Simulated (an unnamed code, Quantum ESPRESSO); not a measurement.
# CaHI (P4/nmm): what goes wrong in a phonon run, part 2 of 2

Wanted: the program's answer to mistakes in the inputs for CaHI (P4/nmm).

Quantum ESPRESSO 7.5; DFT PBEsol, scalar-relativistic, plane waves, PseudoDojo norm-conserving pseudopotentials.

So far. Step 2 (Self-consistent run for the response): The cell stands at -0.053 GPa, close enough for phonons.

## (3) Linear response at Γ (continued)

Born charge (rows field, columns displacement), before the sum rule (e), principal values of the symmetric part by kind of site:

```
atom  atoms with these values    low  middle   high   mean
 Ca1                        2   1.82    2.30   2.30   2.14
  H3                        2  -0.98   -0.98  -0.89  -0.95
  I5                        2  -1.35   -1.35  -0.94  -1.21
```

In full for Ca1:

```
2.30 0.00 0.00
0.00 2.30 0.00
0.00 0.00 1.82
```

High-frequency dielectric tensor:

```
4.77 0.00 0.00
0.00 4.77 0.00
0.00 0.00 4.52
```

The acoustic modes at Γ come out as far as 3.7 cm⁻¹ from zero, where they should vanish, a small numerical error; the Born charges miss their sum rule by 0.052 e, too much: mesh or cutoff is short for the field response.

## (4) Ground state: a potential file that isn't there

A fault is put into the input on purpose.

The input, scf.in:

```
&CONTROL
  calculation = 'scf'
  prefix      = 'x'
  outdir      = './tmp'
  pseudo_dir  = './pseudo'
  tprnfor     = .true.
  tstress     = .true.
/
&SYSTEM
  ibrav       = 0
  nat         = 6
  ntyp        = 3
  ecutwfc     = 64.0
  occupations = 'fixed'
  nbnd        = 20
/
&ELECTRONS
  conv_thr         = 1.0d-10
  mixing_beta      = 0.7
  electron_maxstep = 60
/
ATOMIC_SPECIES
 Ca     40.0780  Ca.UPF
 H       1.0080  H.upf
 I     126.9045  I.upf
CELL_PARAMETERS angstrom
     3.969863663    0.000000000    0.000000000
     0.000000000    3.969863663    0.000000000
     0.000000000    0.000000000    8.745559538
ATOMIC_POSITIONS crystal
 Ca     0.000000000   0.500000000   0.136157797
 Ca     0.500000000   0.000000000   0.863842203
 H      0.000000000   0.000000000   0.000000000
 H      0.500000000   0.500000000   0.000000000
 I      0.000000000   0.500000000   0.686481348
 I      0.500000000   0.000000000   0.313518652
K_POINTS automatic
 6 6 2 0 0 0
```

Started as:

```
OMP_NUM_THREADS=1 mpirun -n 8 pw.x -nk 8 -in scf.in > scf.out
```

The log of the run:

```text
[banner, memory and clock lines left out]
Program PWSCF v.7.5

 %%%%%%%%%%%%%%%%%%%%%%%%%%%%%%%%%%%%%%%%%%%%%%%%%%%%%%%%%%%%%%%%%%%%%%%%%%%%%%
     Error in routine readpp (1):
     file ./pseudo/Ca.UPF not found
 %%%%%%%%%%%%%%%%%%%%%%%%%%%%%%%%%%%%%%%%%%%%%%%%%%%%%%%%%%%%%%%%%%%%%%%%%%%%%%

     stopping ...
[abort message of the MPI launcher left out]
[abort message of the MPI launcher left out]
```

Hardware: 8 MPI ranks of Arm Neoverse V1, shared host.

The program refused the input: “Error in routine readpp (1): file ./pseudo/Ca.UPF not found”.

The fault: a potential file that isn't there.

File names are case-sensitive and are looked up in pseudo_dir.

## (5) Zone-centre response: a prefix that no ground state has

It starts from a fresh copy of the ground state of step 2.

The input, ph.in:

```
phonons
&INPUTPH
  prefix = 'y'
  outdir = './tmp'
  fildyn = 'b.dyn'
  tr2_ph = 1.0d-18
  epsil  = .true.
/
0.000000000 0.000000000 0.000000000
```

Started as:

```
OMP_NUM_THREADS=1 mpirun -n 8 ph.x -nk 8 -in ph.in > ph.out
```

The log of the run:

```text
[banner, memory and clock lines left out]
Program PHONON v.7.5

     ./tmp/y.save/
     Message from routine qexsd_readschema :
     xml data file ./tmp/y.save/data-file-schema.xml not found

 %%%%%%%%%%%%%%%%%%%%%%%%%%%%%%%%%%%%%%%%%%%%%%%%%%%%%%%%%%%%%%%%%%%%%%%%%%%%%%
     Error in routine read_xml_file (1):
     fatal error reading xml file
 %%%%%%%%%%%%%%%%%%%%%%%%%%%%%%%%%%%%%%%%%%%%%%%%%%%%%%%%%%%%%%%%%%%%%%%%%%%%%%

     stopping ...
[abort message of the MPI launcher left out]
[abort message of the MPI launcher left out]
```

The program refused the input: “Error in routine read_xml_file (1): fatal error reading xml file”.

The fault: a prefix that no ground state has.

prefix and outdir have to be those of the pw.x run.

## (6) Results

| Property | Result |
| --- | --- |
| A potential file that isn't there (pw.x) | refused: Error in routine readpp (1): file ./pseudo/Ca.UPF not found |
| A prefix that no ground state has (ph.x) | refused: Error in routine read_xml_file (1): fatal error reading xml file |

In words: An error message ends the chain for a potential file that isn't there and a prefix that no ground state has.

[Host names and launcher messages were left out of these logs when they were recorded.]

[Logs are printed without paths, hosts, clocks, repeated set-up lines and the standing remarks that a program may print on its own settings, such as how far it seeks lower states.]

[Hosts, paths, dates, database ids (printed as entryN), source tags and the programs' standing remarks are cut or masked in the printed files.]
